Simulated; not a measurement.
**Preparing SiO2 (P3_121) as a host crystal**

Aim: the runs on the perfect crystal SiO2 (P3_121) that a defect calculation needs first.

Main program and level: unnamed code; plane-wave PAW DFT, PBEsol; relaxation of the host's cell and atoms; PAW set soft_1, in the first sound run; inputs show where later runs differ.

### Step 1. The structure

The structure is trigonal, space group P3_121 (No. 152). The conventional cell has a = 4.915 Å, b = 4.915 Å, c = 5.431 Å, α = 90.00°, β = 90.00°, γ = 120.00°. Si has 4 O at 1.61 to 1.62 Å nearest. Nearest to O lie 2 Si at 1.61 to 1.62 Å. Farther neighbours and most contacts between anions are not listed.

### Step 2. Host cell relaxation

Lattice and positions are set free, within the symmetry that the program keeps.

The input, cell/input.yaml:

```yaml
crystal:
  lattice:
    - [4.9149662, 0.0, 0.0]
    - [-2.4574831, 4.2564856, 0.0]
    - [0.0, 0.0, 5.4313011]
  atoms:
    - { symbol: Si, position: [0.53108859, 0.53108859, 0.0] }
    - { symbol: Si, position: [0.0, 0.46891141, 0.66666667] }
    - { symbol: Si, position: [0.46891141, 0.0, 0.33333333] }
    - { symbol: O, position: [0.26922311, 0.41339429, 0.78489098] }
    - { symbol: O, position: [0.58660571, 0.85582882, 0.11822431] }
    - { symbol: O, position: [0.14417118, 0.73077689, 0.45155765] }
    - { symbol: O, position: [0.41339429, 0.26922311, 0.21510902] }
    - { symbol: O, position: [0.73077689, 0.14417118, 0.54844235] }
    - { symbol: O, position: [0.85582882, 0.58660571, 0.88177569] }
basis:
  ecutwfc: 420
  xc_grid: 2
hamiltonian:
  xc: pbesol
  pseudopotentials: { kind: paw, paw: { folder: soft_1 }, xc_functional: pbe }
kpoints:
  mp_grid: { grid: [7, 7, 5] }
scf:
  occupations: { method: fixed }
  max_iter: 100
relax:
  f_tol: 0.005
  max_steps: 60
  cell: {}
output:
  forces: true
  stress: true
checkpoint:
  write: "../cell.run"
  compress: false
  write_wavefunctions: false
  write_every: 100000
```

Command:

```
$ dft run input.yaml --threads 32 --pin off --max-ram 84787MiB --backend cuda --events-out ev --progress --plain --runs-dir out --max-vram 78GiB
```

Numbers of over 12 decimals in the logs are rounded to 6 here.

The log of the run:

```text
[... repeated set-up lines and file paths are left out, and long positions are rounded to six places ...]
Engine: dft, aarch64-unknown-linux-gnu
Pseudopotentials: kind: paw
Pseudopotential: Si, paw, valence charge 4, recommended cutoff 420 eV (normal), soft_1/Si.paw
Pseudopotential: O, paw, valence charge 6, recommended cutoff 420 eV (normal), soft_1/O.paw
Functional definition: PBEsol
  exchange = pbesol_x
  correlation = pbesol_c
[...]
Crystal: 9 atoms, lattice volume = 113.625 Å³
Basis set: ecut = 420 eV, 2209 PW (Γ), exchange–correlation on 72×72×80 points (8 copies of the dense FFT grid, shifted against one another)
Bands: 33, of which v1, the nominal top of the filled ones, is band 24 counted from 1 (23 counted from 0)
Symmetry: 6 space group operations
Space group: P3121 (ITA 152), of the structure as read, at distance tolerance 4.8e-5 Å
k-points: 32 of 245 (time reversal used)
Non-local potential: Si, projectors of the file, l = 0: 2, l = 1: 2, l = 2: 1
Non-local potential: O, projectors of the file, l = 0: 2, l = 1: 2, l = 2: 1
PAW form: soft (Blöchl's): semilocal exchange-correlation on the pseudo side does not see the compensation charge
PAW frozen core: Si, regenerated for the run's functional, and the local potential with it (the file was generated under x = pbe(κ = 0.804, μ = 0.219515), c = pbe(β = 0.066725))
PAW frozen core: O, regenerated for the run's functional, and the local potential with it (the file was generated under x = pbe(κ = 0.804, μ = 0.219515), c = pbe(β = 0.066725))
PAW one-centre angular grid: Si, 110 points (default); XC on 64 Gauss nodes
PAW one-centre angular grid: O, 110 points (default); XC on 64 Gauss nodes
Initial density: superposition of atomic densities (chi_scale 0.1, normalization cell, long waves kept (reshape's long-wave potential 0.01 eV rms))
Initial wavefunctions: pseudopotential atomic-orbital guess
[...]
Functional: x = pbesol(κ = 0.804, μ = 0.123457), c = pbesol(β = 0.046)
SCF iter   1: F=—  HF=-5244.301008 eV  |Δ(HF+E_count)|=         —  Δρ=1.24e-1  dr2=1.57e1  Hψ=4736
preconditioner: auto → Resta (q_TF=auto, 2.363 Å⁻¹)  ε∞=2.8  [insulator: Δε(μ)=7.128 eV  Ē_g=17.996 eV  n_scr=22 (ndim 8)  ℏωp=24.1 eV  f_vac=0.003  ε∞_Penn≈2.8]
SCF iter   2: F=—  HF=-5239.959281 eV  |Δ(HF+E_count)|=    4.34e0  Δρ=4.29e-2  dr2=8.81e-1  Hψ=2364
SCF iter   3: F=—  HF=-5239.861956 eV  |Δ(HF+E_count)|=   9.73e-2  Δρ=2.05e-2  dr2=2.69e-1  Hψ=988
automatic band count: iteration 3 solves 29 bands in place of 33: the levels show a gap, and the empty bands left out lie too high to hold charge; the band table lists the bands solved (type scf.n_extra_bands for more)
[...]
SCF 1 converged in 8 iterations: F = -5239.861946 eV  dr2 = 1.07e-8
  greatest PAW one-centre occupation: 0.859 electrons in one spin orbital (limit 2), on the O atom at site 6 (counted from 0), in its partial waves of l = 0
relax step   1: F+E_penalty+E_count = -5239.86194633 eV  Δ(F+E_penalty+E_count) = +0.000e0 eV  max|allowed force component| = 1.634e-1 eV/Å  Δτ_max = 0.0000 Å  P = +2.724 GPa  Ω = 113.625 Å³  (8 SCF iters, dr2 threshold 1.00e-7 eV, accepted)
[... the SCF cycles and remarks between the steps are left out from here to the last step ...]
relax step   2: F+E_penalty+E_count = -5239.86996661 eV  Δ(F+E_penalty+E_count) = -8.020e-3 eV  max|allowed force component| = 1.015e-1 eV/Å  Δτ_max = 0.0017 Å  P = +1.424 GPa  Ω = 114.405 Å³  energy of the carried Pulay correction = -1.927e-3 eV  (5 SCF iters, dr2 threshold 9.00e-7 eV, accepted)
[...]
Crystal: 9 atoms, lattice volume = 115.270 Å³
Basis set: ecut = 420 eV, 2221 PW (Γ), exchange–correlation on 72×72×80 points (8 copies of the dense FFT grid, shifted against one another)
[...]
SCF 3 converged in 5 iterations: F = -5239.872092 eV  dr2 = 6.03e-8
[...]
SCF 4 converged in 5 iterations: F = -5239.872793 eV  dr2 = 2.54e-8
[...]
SCF 5 converged in 5 iterations: F = -5239.872640 eV  dr2 = 5.49e-9
[...]
SCF 6 converged in 5 iterations: F = -5239.876789 eV  dr2 = 5.24e-11
[...]
SCF 7 converged in 5 iterations: F = -5239.876378 eV  dr2 = 8.45e-9
[...]
iter 1 solved again at ethr=2.26e-7 eV; its pass at ethr=3.10e-3 eV (dr2=1.08e-4 eV) is discarded
SCF iter   1: F=—  HF=-5239.876882 eV  |Δ(HF+E_count)|=         —  Δρ=1.51e-5  dr2=4.29e-8  Hψ=7648
eigensolver tolerance schedule: the retry pair's looser diagonalisation over-reported the residual by 2522.18 of it (diagonalisation noise at 0.22 of the residual, at the tolerance the schedule requests for it); [...]
[...]
SCF iter   2: F=—  HF=-5239.876985 eV  |Δ(HF+E_count)|=   1.03e-4  Δρ=7.24e-6  dr2=1.24e-8  Hψ=2454
SCF iter   3: F=—  HF=-5239.876985 eV  |Δ(HF+E_count)|=   2.08e-8  Δρ=2.08e-6  dr2=1.66e-9  Hψ=1522
SCF iter   4: F=—  HF=-5239.876985 eV  |Δ(HF+E_count)|=   1.74e-9  Δρ=3.49e-7  dr2=1.73e-10  Hψ=1514
SCF iter   5: F=-5239.876985 eV  HF=-5239.876985 eV  |Δ(HF+E_count)|=  2.15e-10  Δρ=1.08e-7  dr2=1.46e-11  Hψ=7011
SCF 8 converged in 5 iterations: F = -5239.876985 eV  dr2 = 1.46e-11
relax step   8: F+E_penalty+E_count = -5239.87698502 eV  Δ(F+E_penalty+E_count) = -6.072e-4 eV  max|allowed force component| = 8.224e-4 eV/Å  Δτ_max = 0.0000 Å  P = +0.012 GPa  Ω = 115.390 Å³  stress off target by 1.44e-2 GPa  SCF on the basis re-selected at this cell (its energy is not comparable with the rows above)  (5 SCF iters)
basis re-selected at this cell: Δ(F+E_penalty+E_count) = -6.072e-4 eV, ΔP = +0.004 GPa vs the last step (what re-selecting the basis moved, of the pressure what is left beyond the Pulay correction that the steps carried, after the strain that the cell walked [...]
SCF converged after 5 iterations
Free energy (F): -5239.876985 eV
Harris-Foulkes:  -5239.876985 eV  (|F-HF|=1.64e-11)
Internal energy: -5239.876985 eV  (E = F + TS)
E sigma→0 (E₀):  -5239.876985 eV
Fermi energy:    2.239612 eV
--- Per-component energies (eV) ---
  E_band       = -216.791675
  E_kinetic    = 1161.509028
  E_local      = -2937.309623  (includes V_loc(G=0)·N_el)
  E_nonlocal   = 382.533089
  E_hartree    = 1070.687601
  E_xc         = -594.901935
  E_vxc        = -691.576569  (∫ρ·V_xc dr)
  E_paw        = -2441.938790  (= ΣΔE_a)
  E_vpaw       = -273.327802  (= ΣTr[D̂ρ^β])
  E_aug_tail   = 0.005017  (compensation charges beyond the density's cutoff)
  E_ewald      = -1880.767780
  E_core_change = 0.306410  (= ΣΔE_core)
  E_smearing   = -0.000000  (= −TS)
  E_closure    = 0.000000  (closes the sum)
  Σ components = -5239.876985   (vs F -5239.876985, Δ=0.00e0)
--- Forces (eV/Å), atoms counted from 1 ---
  atom   1  Si    -0.00011047    -0.00019133    -0.00000000
  atom   2  Si    -0.00011047     0.00019133     0.00000000
  atom   3  Si     0.00022093     0.00000000     0.00000000
  atom   4  O      0.00043003    -0.00004841     0.00082243
  atom   5  O     -0.00017309     0.00039662     0.00082243
  atom   6  O     -0.00025694    -0.00034821     0.00082243
  [... 3 more lines of this table ...]
  max |Σ_I F_I| component: 3.00e-17 eV/Å
--- Stress (GPa, compression-positive) ---
        0.014450       0.000000       0.000000
        0.000000       0.014450       0.000000
        0.000000       0.000000       0.008183
  P = ⅓ Tr σ = 0.0124 GPa (0.124 kbar)
--- Band table (eV; the first three rows and the last of 32) ---
  k-point 0: bands = ["-17.0024", "-15.4924", "-15.4924", "-14.8495", "-14.8308", "-14.8308", "-5.9555", "-5.9555", "-3.1288", "-3.1232", [... rest cut ...]
  k-point 1: bands = ["-16.9252", "-15.9332", "-15.1155", "-14.8492", "-14.8397", "-14.8205", "-6.6225", "-5.1329", "-3.2865", "-3.1777", [... rest cut ...]
--- Relaxed structure (6 steps of the walk, 6 accepted, 2 SCFs on fresh bases) ---
  F+E_penalty+E_count = -5239.87698502 eV   max|allowed force component| = 8.224e-4 eV/Å   (the final SCF, on the basis selected at the relaxed cell)
  cell:  # Å, volume = 115.3897 Å³
    - [4.948414, 0, 3.1467769547728414e-18]
    - [-2.474207, 4.285452, -1.5733884773864207e-18]
    - [3.4773572017044256e-18, 0, 5.441322]
  atoms:
    - { symbol: Si, position: [0.529715, 0.529715, 0] }
    - { symbol: Si, position: [2.7287094550676746e-17, 0.470285, 0.666667] }
    - { symbol: Si, position: [0.470285, 0, 0.333333] }
    - { symbol: O, position: [0.267082, 0.412487, 0.785389] }
    - { symbol: O, position: [0.587513, 0.854595, 0.118722] }
    - { symbol: O, position: [0.145405, 0.732918, 0.452055] }
  [... 3 more lines of this table ...]
```

Run time: 4.6 s. Hardware: 1 × NVIDIA GB200 with 32 threads of Arm Neoverse V2, shared host; peak memory 0.99 GiB.

Relaxation path:

| step | energy less that of the first step (eV) | largest force component (eV/Å) | pressure (GPa) | volume (Å³) |
| --- | --- | --- | --- | --- |
| 1 | 0.0000 | 0.1634 | 2.72 | 113.63 |
| 2 | -0.0080 | 0.1015 | 1.42 | 114.41 |
| 3 | -0.0101 | 0.0292 | -0.01 | 115.27 |
| 4 | -0.0108 | 0.0120 | 0.00 | 115.13 |
| 5 | -0.0107 | 0.0013 | 0.00 | 115.20 |
| 6 | -0.0148 | 0.0014 | 0.07 | 115.20 |
| 7 | -0.0144 | 0.0008 | 0.01 | 115.39 |
| 8* | -0.0150 | 0.0008 | 0.01 | 115.39 |

Relaxation steps marked * repeat the geometry before them on a plane-wave basis chosen anew for their cell, so energy and pressure can jump there. The log counts 2 steps on a newly chosen plane-wave basis, not all of them marked here; energy and pressure can jump at such steps.

Forces are held to the 6 operations that the run works with; a distortion that breaks them can't arise in this run.

| conventional cell, symmetrised | before | after | change |
| --- | --- | --- | --- |
| a (Å) | 4.915 | 4.948 | +0.7 % |
| b (Å) | 4.915 | 4.948 | +0.7 % |
| c (Å) | 5.431 | 5.441 | +0.2 % |
| volume (Å³/atom) | 12.63 | 12.82 | +1.6 % |

This step gave:

```
pressure : 0.01236 GPa
```

The relaxation ends with a largest force component of 8.2e-4 eV/Å and a pressure of 0.01 GPa.

### Step 3. Dielectric tensors of the host

The response to a uniform electric field gives the electronic dielectric tensor.

This step: plane-wave PAW DFPT, PBEsol; dielectric tensors, Born charges and zone-centre modes of the host; PAW set soft_1.

The input, eps/input.yaml:

```yaml
crystal:
  lattice:
    - [4.9484137309, 0.0, 0.0]
    - [-2.4742068654, 4.2854519994, 0.0]
    - [0.0, 0.0, 5.4413216671]
  atoms:
    - { symbol: Si, position: [0.5297148839, 0.5297148839, 0.0] }
    - { symbol: Si, position: [0.0, 0.4702851161, 0.6666666667] }
    - { symbol: Si, position: [0.4702851161, 0.0, 0.3333333333] }
    - { symbol: O, position: [0.2670818754, 0.4124867885, 0.7853886872] }
    - { symbol: O, position: [0.5875132115, 0.8545950869, 0.1187220206] }
    - { symbol: O, position: [0.1454049131, 0.7329181246, 0.4520553539] }
    - { symbol: O, position: [0.4124867885, 0.2670818754, 0.2146113128] }
    - { symbol: O, position: [0.7329181246, 0.1454049131, 0.5479446461] }
    - { symbol: O, position: [0.8545950869, 0.5875132115, 0.8812779794] }
basis:
  ecutwfc: 420
hamiltonian:
  xc: pbesol
  pseudopotentials: { kind: paw, paw: { folder: soft_1 }, xc_functional: pbe }
kpoints:
  mp_grid: { grid: [6, 6, 5] }
scf:
  occupations: { method: fixed }
  max_iter: 100
phonons:
  method: dfpt
  dielectric: true
  rigid_motions: translations
```

The log of the run:

```text
[...]
Crystal: 9 atoms, lattice volume = 115.390 Å³
Basis set: ecut = 420 eV, 2221 PW (Γ), exchange–correlation on 72×72×96 points (8 copies of the dense FFT grid, shifted against one another)
Bands: 33, of which v1, the nominal top of the filled ones, is band 24 counted from 1 (23 counted from 0)
Symmetry: 6 space group operations
k-points: 92 of 180 (irreducible under 1 space group operation, time reversal used)
[...]
SCF iter   1: F=—  HF=-5244.198598 eV  |Δ(HF+E_count)|=         —  Δρ=1.21e-1  dr2=1.54e1  Hψ=13698
[...]
SCF iter   6: F=—  HF=-5239.876814 eV  |Δ(HF+E_count)|=   2.89e-4  Δρ=8.83e-5  dr2=1.40e-5  Hψ=4648
[...]
SCF iter   8: F=—  HF=-5239.876948 eV  |Δ(HF+E_count)|=   1.16e-4  Δρ=2.83e-6  dr2=1.03e-8  Hψ=5235
[...]
SCF iter  10: F=-5239.876948 eV  HF=-5239.876948 eV  |Δ(HF+E_count)|=  2.51e-10  Δρ=8.50e-8  dr2=7.08e-12  Hψ=24751
SCF 1 converged in 10 iterations: F = -5239.876948 eV  dr2 = 7.08e-12
[...]
the response reads at least the filled bands of the reference SCF and the lowest empty band at each k-point, and that SCF's band table does not vouch for those bands. The notice of the band table in this run's record says why
[...]
NSCF: frozen V_eff on 1 k-points
[...]
NSCF: frozen V_eff on 27 k-points, pencils in batches of 32, up to order 132
[...]
DFPT response loops at q = (0, 0, 0) (fractional): preconditioner auto → none (the input reference at scf.mixing.eps_inf says where Resta's filter doesn't serve); β = 0.50; Anderson in place of MSR1; [...]
[...]
DFPT response loops at Γ: preconditioner auto → none (the input reference at scf.mixing.eps_inf says where Resta's filter doesn't serve); β = 0.50; Broyden in place of MSR1
SCF converged after 10 iterations
[...]
0.000000     2.143531     0.000000
       -0.000000     0.000000     2.332910
  softest optical mode at Γ: 120.51 cm⁻¹; the repairs (sum rule, projections) moved no ω² at Γ by more than (2.21 cm⁻¹)²
  Born effective charges Z* (e; rows j = field, columns β = displacement):
    site 0:
         3.50631   -0.29404    0.27070
        -0.29404    3.16679   -0.15629
        -0.23283    0.13442    3.45545
    site 1:
         3.50631    0.29404   -0.27070
         0.29404    3.16679   -0.15629
         0.23283    0.13442    3.45545
    site 2:
         2.99703    0.00000    0.00000
         0.00000    3.67608    0.31257
        -0.00000   -0.26885    3.45545
    site 3:
        -2.28883   -0.08201   -0.81960
        -0.02996   -1.04773   -0.06594
        -0.82362   -0.13825   -1.72773
    site 4:
        -1.40649    0.53938    0.46691
         0.59143   -1.93007   -0.67683
         0.53154   -0.64416   -1.72773
    site 5:
        -1.30952   -0.53545    0.35270
        -0.48339   -2.02704    0.74277
         0.29208    0.78240   -1.72773
    site 6:
        -1.30952    0.53545   -0.35270
         0.48339   -2.02704    0.74277
        -0.29208    0.78240   -1.72773
    site 7:
        -1.40649   -0.53938   -0.46691
        -0.59143   -1.93007   -0.67683
        -0.53154   -0.64416   -1.72773
    site 8:
        -2.28883    0.08201    0.81960
         0.02996   -1.04773   -0.06594
         0.82362   -0.13825   -1.72773
  Z* charge neutrality: 1.904e-5 e pre-enforcement
  k-mesh period / interband length: 27.2 Å / 0.99 Å = 27.61 at k = (0.0000, 0.0000, 0.0000), direct gap 6.033 eV — 14 or more, which is no proof of convergence
  optical modes at Γ without the LO–TO term, one row a degenerate level:
      ω (cm⁻¹)  modes    IR ((D/Å)²/amu)
        120.51      2             0.0010
        196.96      1             0.0000
        248.48      2             0.4034
        335.14      1             0.0000
        340.20      1             4.6221
        370.45      2             5.7750
        420.87      2            16.0035
        441.19      1             0.0000
        465.39      1             8.6164
        675.05      2             1.2200
        756.65      1             3.4125
[...]
optical modes at Γ + LO–TO along q̂ = [1.0000, 0.0000, 0.0000]:
      ω (cm⁻¹)  modes    IR ((D/Å)²/amu)
[...]
optical modes at Γ + LO–TO along q̂ = [0.0000, 1.0000, 0.0000]:
      ω (cm⁻¹)  modes    IR ((D/Å)²/amu)
[...]
optical modes at Γ + LO–TO along q̂ = [0.0000, 0.0000, 1.0000]:
      ω (cm⁻¹)  modes    IR ((D/Å)²/amu)
[...]
362.76      1             0.9464
        370.45      2             5.7750
        420.87      2            16.0035
        441.19      1             0.0000
        516.87      1             5.0599
        675.05      2             1.2200
        768.39      1             1.7067
        776.13      2             6.7693
       1043.92      2            85.1675
       1060.83      1             0.0000
       1135.31      2             1.0783
       1213.32      1            53.7517
```

Wall time 8.7 s (1 × NVIDIA GB200 with 32 threads); peak memory 2 GiB; 46 s of CPU time.

In the SCF lines HF is the Harris–Foulkes energy and dr2 the Hartree energy of the density residual, in eV; the loop may stop once dr2 is under the threshold and the program's other checks hold. Hψ counts applications of the Hamiltonian.

Electronic dielectric tensor:

```
2.49 0.00 0.00
0.00 2.49 0.00
0.00 0.00 2.52
```

Static dielectric tensor:

```
4.63 0.00 0.00
0.00 4.63 0.00
0.00 0.00 4.85
```

The principal values of the electronic dielectric tensor are 2.49, 2.49 and 2.52. The principal values of the static dielectric tensor are 4.63, 4.63 and 4.85.

[end of part 1 of 2]

[Logs are printed without paths, hosts, clocks, repeated set-up lines and the standing remarks that a program may print on its own settings, such as how far it seeks lower states.]

[Hosts, paths, dates, database ids (printed as entryN), source tags and the programs' standing remarks are cut or masked in the printed files.]

[Runs of the host that timed out are not shown.]

[For some hosts the program warned that the k-mesh of the response run may be too coarse for force constants and the static dielectric constant; such warnings are not always shown.]
